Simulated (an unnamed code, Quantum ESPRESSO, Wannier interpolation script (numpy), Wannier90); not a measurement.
## FeNi: anisotropy of the anomalous Hall effect

The moments of FeNi are set along different axes. Does the Hall vector follow them, and does its size change?

Program: the unnamed code. Level of theory: PBE, plane waves, spinors with spin–orbit coupling; Wannier interpolation. Results are calculated unless marked as measured.

### Step 1. The starting structure

The structure is trigonal, space group R-3m (No. 166). Conventional cell: a = 2.516 Å, b = 2.516 Å, c = 12.395 Å, α = 90.00°, β = 90.00°, γ = 120.00°. Fe has 6 Fe at 2.52 Å and 6 Ni at 2.53 Å nearest. Nearest to Ni lie 6 Ni at 2.52 Å and 6 Fe at 2.53 Å. Farther neighbours are not listed.

The cell is taken from the Materials Project. The cell comes from a database of computed structures and need not be a phase that has been made.

### Step 2. Self-consistent run, the unnamed code

Without spin–orbit coupling the anomalous Hall conductivity of a collinear magnet vanishes, so the run uses two-component states. It also sets the energy scale for the windows of the Wannier step. With the coupling on, the direction of the moments lowers the symmetry and decides which components may be finite. A path through the zone is solved too, as a test for the model.

Starting order: parallel moments, majority spin along (0.00, 0.00, 1.00).

The input, input.yaml:

```yaml
crystal:
  lattice:
    - [1.2579322376, 0.726267516, 4.1316480627]
    - [-1.2579322376, 0.726267516, 4.1316480627]
    - [0.0, -1.452535032, 4.1316480627]
  atoms:
    - { symbol: Fe, position: [0.0, 0.0, 0.0], spin: 2.8, spin_axis: [0.0, 0.0, 1.0] }
    - { symbol: Ni, position: [0.5, 0.5, 0.5], spin: 1.0, spin_axis: [0.0, 0.0, 1.0] }
kpoints:
  mp_grid: { grid: [10, 10, 10] }
  band_path:
    path:
      - [0.0, 0.0, 0.0]
      - [0.5, 0.5, 0.5]
      - [0.8127338969, 0.1872661031, 0.5]
      - [0.5, -0.1872661031, 0.1872661031]
      - [0.5, 0.0, 0.0]
      - [0.0, 0.0, 0.0]
    npoints: 15
scf:
  occupations: { method: fermi_dirac, width: 0.05 }
  n_extra_bands: 20
  max_iter: 120
hamiltonian:
  xc: pbe
  pseudopotentials: { kind: nc_fr }
magnetization:
  noncollinear: true
  spin_orbit: true
basis:
  ecutwfc: 1070.0
output:
  write_bands: true
  eigenvalues: true
checkpoint:
  write: ck
```

Run with:

```sh
$ dft run input.yaml --threads 2 --pin off --max-ram 6144MiB --backend cpu --events-out ev --progress --plain --runs-dir out
```

Numbers of over 12 decimals in the logs are rounded to 6 here.

The log of the run:

```text
Warning: basis.ecutwfc = 1070 eV is below the records' recommended 1333.357926 eV, and the density's cutoff is lower with it unless basis.ecutrho_ratio is high enough to keep the records' density cutoff: compare with a run at a higher cutoff
[...]
k-point 0: bands = [... 30 lower, 17.3910, 17.4355, 17.5808, 17.6573, 17.9276, 17.9325, 18.8623, 18.9353, ... 16 higher]
  k-point 1: bands = [... 30 lower, 16.9444, 17.4352, 17.4763, 17.5704, 17.9232, 18.8349, 19.0437, 19.3342, ... 16 higher]
  k-point 2: bands = [... 30 lower, 17.2783, 17.3879, 17.4348, 17.5051, 17.8964, 18.6324, 19.4656, 20.0785, ... 16 higher]
  k-point 115: bands = [... 30 lower, 16.9593, 16.9605, 17.0745, 17.4442, 17.7318, 17.8296, 18.4965, 18.6057, ... 16 higher]
[key lines of the parts left out:]
SCF converged after 15 iterations
Magnetization: |M| = 3.3483 μB,  M = (+0.0000, -0.0000, +3.3483) μB
Free energy (F): -7975.298063 eV
Fermi energy:    18.368326 eV
```

It took 83 s on 2 threads of Arm Neoverse V2, shared host; peak memory 0.83 GiB; 2.8 min of CPU time.

This step gave:

| Quantity | Value |
| --- | --- |
| Fermi energy | 18.37 eV |
| magnetization | 3.348 μB |

The run ends ferromagnetic, in the typed pattern.

The cutoff lies under the one recommended for these potentials, to save time; total energies need not be converged at it.

### Step 3. The Wannier set

The dense sums are done on a tight-binding model made from this coarse mesh. The frozen window covers the Fermi energy, where the model has to be best; the outer window reaches high to give the trial orbitals states to project on.

Trial orbitals: Fe 4s, Fe 4p, Fe 3d, Ni 4s, Ni 4p and Ni 3d (36 spinor functions). The windows are counted from the Fermi energy of the run before: outer to 48.0 eV above it, frozen to 3.0 eV.

input.yaml, the sections that differ from step 2:

```yaml
kpoints:
  mp_grid: { grid: [10, 10, 10] }
checkpoint:
  read: ck
  post_process_only: true
output:
  wannier:
    kmesh: [6, 6, 6]
    projections:
      - { species: Fe, l: s, shell: 4 }
      - { species: Fe, l: p, shell: 4 }
      - { species: Fe, l: d, shell: 3 }
      - { species: Ni, l: s, shell: 4 }
      - { species: Ni, l: p, shell: 4 }
      - { species: Ni, l: d, shell: 3 }
    seedname: w
    disentanglement:
      window: [9.33, 66.37]
      frozen_window: [9.33, 21.37]
      conv_tol: 1.0e-07
      mix: 1.0
    minimise: true
    conv_tol: 1.0e-05
    max_iter: 1500
    write_tb: true
    ahc: { kmesh: [24, 24, 24], sigma_tolerance_s_per_cm: 50.0 }
# crystal, scf, hamiltonian, magnetization, basis: as in step 2
```

The log of the run:

```text
[...]
Fe: the file doesn't list 4p, so it is added from the neutral free atom
Ni: the file doesn't list 4p, so it is added from the neutral free atom
[...]
Crystal: 2 atoms, lattice volume = 22.648 Å³
Basis set: ecut = 1070 eV, 1787 PW (Γ), FFT grids on a1−a3, a2−a3, a3
Bands: 54, of which v1, the nominal top of the filled ones, is band 34 counted from 1 (33 counted from 0)
[...]
WARN: <dir> 3912 periodic images of 3912 elements of H(R) lie 4.88e-4 to 1.95e-3 Å beyond their element's nearest image, near the 9.77e-4 Å window within which an element is shared among its images; whether they share it moves the interpolated H(k) by 5.2e-2 eV (Frobenius norm, root mean square over the Brillouin zone); at the model's own mesh points H(k) does not change
[key lines of the parts left out:]
Magnetization: |M| = 3.3483 μB,  M = (-0.0000, -0.0000, +3.3483) μB
Free energy (F): -7975.298063 eV
Fermi energy:    18.368326 eV
```

It took 13 min on 2 threads; peak memory 2.7 GiB; 26 min of CPU time.

Read from the output:

```yaml
gauge_invariant_spread: 20.02 Å²
total_spread: 25.55 Å²
line_searches_of_the_spread: 47
subspace_iterations: 77
mean_miss_of_frozen_states_between_mesh_points: 0.005893 eV
```

### Step 4. Sums over the zone

Now the model is summed over the zone. Several meshes show the convergence; the finer ones use the symmetry of the state to skip equivalent points.

A script picks the subspace from the projections, lowers the spread by a short descent, and takes spin and orbital operators from the orthonormalised projections. Pairs of states closer than 0.02 eV are damped in the spin and orbital sums (the key broadening serves the optics alone). Meshes are rounded to multiples of the Wannier mesh, and the results are averaged over the point group, which imposes its zeros and equalities. The tops of the windows are set anew from the energies on the Wannier mesh. Vectors are given as (σ_yz, σ_zx, σ_xy). The axis is that of the majority spin, which the programs print as a positive magnetization (up less down electrons); the magnetic moment of electrons points against their spin, so papers that count along it give the other sign.

The input, berry.in:

```
seed = w
model = projections
fermi_energy = 18.36833
temperature = 300
threads = 2
electrons = 18
moments = 0.000 -0.000 2.583  0.000 -0.000 0.751
meshes = 18 18 18  30 30 30  48 48 48
reduce_mesh = true
outer_window = 9.33 64.16
frozen_window = 9.33 21.37
subspace_iterations = 15
spread_steps = 150
start = atomic
broadening = 0.2
plane = -0.5 -0.0 -0.5  1 0 0  0 0 1
plane_points = 61
node_window = 0.2
node_mesh = 14
tight_binding_limit = true
bands_file = bands.tsv
path = 0 0 0  0.5 0.5 0.5  0.8127339 0.1872661 0.5  0.5 -0.1872661 0.1872661  0.5 -0 0  0 0 0
check_window = 1.5
```

Run with:

```sh
$ python berry.py berry.in
```

The log of the run:

```text
Wannier interpolation of Berry-phase quantities

 bands 86, functions 36, k-points 216 (6 6 6), neighbours 8
 states in the outer window: 54 to 69; frozen: 20 to 24
 subspace: Omega_I = 20.8285 A^2 after 15 iterations; least singular value of the projections 7.65e-02; spread descent 46 steps; share on the trial orbitals 0.9926
 total spread 33.9866 A^2
   n      centre (A)                     spread (A^2)
   1    0.0000    0.0000    0.0000     1.4023
   2    0.0000    0.0000    0.0000     1.4342
   3    0.0000    0.0000    0.0000     1.6610
   4    0.0000    0.0000    0.0000     1.7352
   5    0.0000    0.0000    0.0000     1.6438
   6    0.0000    0.0000    0.0000     1.7201
[...]
sums are averaged over 12 operations of the point group (6 with time reversal)
 Fermi level of the model for 18 electrons at 300 K: 18.3794 eV (+11 meV from the typed one)

 bands on the path within 1.5 eV of the Fermi level: miss against the run's own, r.m.s. 4.8 meV, largest 46 meV (1115 levels)
 model ready after 28 s

 anomalous Hall conductivity at the Fermi level (S/cm)
   mesh            T = 0: yz          zx          xy    |  T: yz          zx          xy       seconds   points summed
   18   18   18          0.0         0.0      -866.5  |         0.0         0.0      -655.5       7.9      5832
   30   30   30          0.0         0.0     -1250.2  |         0.0         0.0      -678.5       5.8      4104
   48   48   48          0.0         0.0      -813.3  |         0.0         0.0      -582.4      19.0     14040
 mesh 18 18 18: spin Hall z:xy x:yz y:zx    -187.6    1228.6     234.6; orbital    1885.0    1555.6    1566.6; Nernst   0.000   0.000   0.317
 mesh 30 30 30: spin Hall z:xy x:yz y:zx    -214.2     998.6     285.1; orbital    1863.5    1582.0    1571.4; Nernst   0.000   0.000   1.336
 mesh 48 48 48: spin Hall z:xy x:yz y:zx    -144.0    1094.9     225.2; orbital    1866.4    1637.8    1540.0; Nernst   0.000   0.000   0.094
 without the off-diagonal position elements, mesh 30 30 30, at T:         0.0         0.0      -678.4
 largest part removed by the averaging on the shifted mesh 18 18 18 (noise of model and mesh): ahc 241, shc 219, ohc 154

 at the Fermi level, T = 300 K: states below 18.001, density of states 1.560 /eV a cell
 anomalous Nernst conductivity yz zx xy (A/(m K)):     0.000     0.000     0.094
 plasma energies xx yy zz (eV):    6.324    6.324    5.269
 spin moment of the model (muB):    0.000    0.000    3.310
 orbital moment about the atoms (muB):   0.0000   0.0000   0.1200
 spin Hall conductivity ((hbar/e) S/cm); rows current, columns field
   x      -357.6        0.0        0.0
             0.0      357.6     1094.9
             0.0     -225.2        0.0
   y         0.0      357.6    -1094.9
           357.6        0.0        0.0
           225.2        0.0        0.0
   z         0.0     -144.0        0.0
           144.0        0.0        0.0
             0.0        0.0        0.0
 orbital (atom-centred) Hall conductivity ((hbar/e) S/cm); rows current, columns field
   x       -59.7        0.0        0.0
             0.0       59.7     1637.8
             0.0    -1540.0        0.0
   y         0.0       59.7    -1637.8
            59.7        0.0        0.0
          1540.0        0.0        0.0
   z         0.0     1866.4        0.0
         -1866.4        0.0        0.0
             0.0        0.0        0.0
[...]
curvature map on 61 x 61 points: largest |Omega| x y z (A^2)      118.8       76.8      258.2

 touching points of neighbouring bands within 0.2 eV: 15 found (29 s; the search isn't exhaustive)
    k (fractional)              lower band  E-EF (eV)  Chern number
  -0.3855   0.4823  -0.3857       20      -0.029 line or unresolved
   0.4823  -0.3855  -0.3857       20      -0.029 line or unresolved
  -0.3858  -0.3858   0.4822       20      -0.029 line or unresolved
   0.3858   0.3858  -0.4822       20      -0.029 line or unresolved
  -0.4823   0.3855   0.3857       20      -0.029 line or unresolved
   0.3855  -0.4823   0.3857       20      -0.029 line or unresolved
  -0.4339  -0.2526  -0.2525       19      -0.052       +1
  -0.2526  -0.4339  -0.2525       19      -0.052       +1
  -0.2526  -0.2526  -0.4339       19      -0.052 line or unresolved
   0.4339   0.2526   0.2525       19      -0.052       -1
   0.2526   0.4339   0.2525       19      -0.052       -1
   0.2526   0.2526   0.4339       19      -0.052 line or unresolved
   0.2704   0.2704  -0.1745       17       0.013       +1
  -0.1744   0.2704   0.2704       17       0.014       +1
   0.2704  -0.1744   0.2704       17       0.014       +1

 done after 102 s
```

Wall time 1.7 min (2 threads); peak memory 0.98 GiB; 2.3 min of CPU time.

The model follows the run's bands within 1.5 eV of the Fermi energy to 4.8 meV r.m.s. and 46 meV at worst, inside the 50 and 400 meV that were set as limits.

On the meshes from coarse to fine the Hall conductivity along the spin axis at 300 K reads -656, -679 and -582 S/cm. The last step changes it by about 16 %, so the sum is not converged.

On the meshes from coarse to fine the spin Hall component z:xy at 300 K reads -188, -214 and -144 (hbar/e) S/cm. The last step changes it by about 49 %, so the sum is not converged.

T = 300 K, mesh [48, 48, 48]. Table of anomalous Hall conductivity, xy by shift of the Fermi energy, zero at the neutral filling:

```tsv
shift of the Fermi energy (eV)	anomalous Hall conductivity, xy (S/cm)
-1.50	-615
-1.35	-144
-1.20	-913
-1.05	-1491
-0.95	-1721
-0.80	-2023
-0.65	-610
-0.50	-882
-0.35	-426
-0.20	-169
-0.05	-404
0.00	-582
0.05	-396
0.20	-193
0.35	-147
0.50	-195
0.65	212
0.80	43.4
0.95	-185
1.05	-309
1.20	-200
1.35	-244
1.50	155
```

T = 300 K, mesh [48, 48, 48]. Spin Hall conductivity, z:xy against shift of the Fermi energy, zero at the neutral filling:

shift of the Fermi energy (eV), spin Hall conductivity, z:xy ((hbar/e) S/cm) and a bar from the least value:
```
    -1.50       -404 
    -1.35        158 ###########
    -1.20        293 ##############
    -1.05        802 ########################
    -0.95       1128 ##############################
    -0.80        922 ##########################
    -0.65        459 #################
    -0.50        164 ###########
    -0.35         89 ##########
    -0.20        146 ###########
    -0.05        -12 ########
     0.00       -144 #####
     0.05       -113 ######
     0.20        -40 #######
     0.35        -98 ######
     0.50        -59 #######
     0.65        213 ############
     0.80        102 ##########
     0.95         16 ########
     1.05        -34 #######
     1.20          4 ########
     1.35         36 #########
     1.50         49 #########
```

### Step 5. Self-consistent run, the unnamed code

The moments are set along another axis, and the chain is run anew.

Starting order: parallel moments, majority spin along (1.00, 0.00, 0.00).

input.yaml, the sections that differ from step 3:

```yaml
crystal:
  lattice:
    - [1.2579322376, 0.726267516, 4.1316480627]
    - [-1.2579322376, 0.726267516, 4.1316480627]
    - [0.0, -1.452535032, 4.1316480627]
  atoms:
    - { symbol: Fe, position: [0.0, 0.0, 0.0], spin: 2.8, spin_axis: [1.0, 0.0, 0.0] }
    - { symbol: Ni, position: [0.5, 0.5, 0.5], spin: 1.0, spin_axis: [1.0, 0.0, 0.0] }
kpoints:
  mp_grid: { grid: [10, 10, 10] }
  band_path:
    path:
      - [0.0, 0.0, 0.0]
      - [0.5, 0.5, 0.5]
      - [0.8127338969, 0.1872661031, 0.5]
      - [0.5, -0.1872661031, 0.1872661031]
      - [0.5, 0.0, 0.0]
      - [0.0, 0.0, 0.0]
    npoints: 15
output:
  write_bands: true
  eigenvalues: true
checkpoint:
  write: ck
# scf, hamiltonian, magnetization, basis: as in step 3
```

Run with:

```sh
$ dft run input.yaml --threads 2 --pin off --max-ram 6144MiB --backend cpu --events-out ev --progress --plain --runs-dir out
```

The log of the run:

```text
[...]
Crystal: 2 atoms, lattice volume = 22.648 Å³
Basis set: ecut = 1070 eV, 1787 PW (Γ), FFT grids on a1−a3, a2−a3, a3
Bands: 54, of which v1, the nominal top of the filled ones, is band 34 counted from 1 (33 counted from 0)
Symmetry: 4 space group operations
[...]
k-points: 282 of 1000
[...]
k-point 0: bands = [... 30 lower, 17.4081, 17.4520, 17.6220, 17.6226, 17.9278, 17.9327, 18.8976, 18.8976, ... 16 higher]
  k-point 1: bands = [... 30 lower, 16.9314, 17.4407, 17.4725, 17.5680, 17.9249, 18.8403, 19.0365, 19.3335, ... 16 higher]
  k-point 2: bands = [... 30 lower, 17.2747, 17.3826, 17.4497, 17.4972, 17.8929, 18.6351, 19.4622, 20.0788, ... 16 higher]
  k-point 281: bands = [... 30 lower, 16.8652, 17.0086, 17.0136, 17.4401, 17.7852, 17.7865, 18.5500, 18.5504, ... 16 higher]
[key lines of the parts left out:]
SCF converged after 16 iterations
Magnetization: |M| = 3.3475 μB,  M = (+3.3475, +0.0000, -0.0000) μB
Free energy (F): -7975.298118 eV
Fermi energy:    18.368912 eV
```

Run time: 3 min. Hardware: 2 threads; peak memory 1.5 GiB; 6 min of CPU time.

Numbers from this step:

```yaml
fermi_energy: 18.37 eV
magnetization: 3.348 μB
```

The run ends ferromagnetic, in the typed pattern.

### Step 6. Overlaps and projections

The Wannier step is made anew for this run.

Trial orbitals: Fe 4s, Fe 4p, Fe 3d, Ni 4s, Ni 4p and Ni 3d (36 spinor functions). The windows are counted from the Fermi energy of the run before: outer to 48.0 eV above it, frozen to 3.0 eV.

input.yaml, the sections that differ from step 5:

```yaml
kpoints:
  mp_grid: { grid: [10, 10, 10] }
checkpoint:
  read: ck
  post_process_only: true
output:
  wannier:
    kmesh: [6, 6, 6]
    projections:
      - { species: Fe, l: s, shell: 4 }
      - { species: Fe, l: p, shell: 4 }
      - { species: Fe, l: d, shell: 3 }
      - { species: Ni, l: s, shell: 4 }
      - { species: Ni, l: p, shell: 4 }
      - { species: Ni, l: d, shell: 3 }
    seedname: w
    disentanglement: { window: [9.33, 66.37], frozen_window: [9.33, 21.37] }
# crystal, scf, hamiltonian, magnetization, basis: as in step 5
```

The log of the run:

```text
[...]
Fe: the file doesn't list 4p, so it is added from the neutral free atom
Ni: the file doesn't list 4p, so it is added from the neutral free atom
[...]
Crystal: 2 atoms, lattice volume = 22.648 Å³
Basis set: ecut = 1070 eV, 1787 PW (Γ), FFT grids on a1−a3, a2−a3, a3
Bands: 54, of which v1, the nominal top of the filled ones, is band 34 counted from 1 (33 counted from 0)
[...]
--- Band table (eV; the first three rows and the last of 282) ---
  k-point 0: bands = [... 30 lower, 17.4081, 17.4520, 17.6220, 17.6226, 17.9278, 17.9327, 18.8976, 18.8976, ... 16 higher]
  k-point 1: bands = [... 30 lower, 16.9314, 17.4407, 17.4725, 17.5680, 17.9249, 18.8403, 19.0365, 19.3335, ... 16 higher]
  k-point 2: bands = [... 30 lower, 17.2747, 17.3826, 17.4497, 17.4972, 17.8929, 18.6351, 19.4622, 20.0788, ... 16 higher]
  k-point 281: bands = [... 30 lower, 16.8652, 17.0086, 17.0136, 17.4401, 17.7852, 17.7865, 18.5500, 18.5504, ... 16 higher]
[key lines of the parts left out:]
Magnetization: |M| = 3.3475 μB,  M = (+3.3475, -0.0000, -0.0000) μB
Free energy (F): -7975.298118 eV
Fermi energy:    18.368912 eV
```

Wall time 5.3 min (2 threads); peak memory 2.4 GiB.

The run warns that some states missed the solver's threshold; the test on the path below shows whether that reached the model.

The run wrote the overlaps, projections and energies for the next step.

[end of part 1 of 2]

[Logs and program files are shortened in this print: banners, set-up blocks, solver, clock and traceback lines can be left out without a mark of their own.]

[Logs are printed without paths, hosts, clocks, repeated set-up lines and the standing remarks that a program may print on its own settings, such as how far it seeks lower states.]

[Hosts, paths, dates, database ids (printed as entryN), source tags and the programs' standing remarks are cut or masked in the printed files.]

[Where a cell is said to come from a database of computed structures, the database is the Materials Project.]

[Lattice constants of own cells that a recipe calls measured were typed without a cited source.]

[This study's Quantum ESPRESSO runs used version 7.5.]
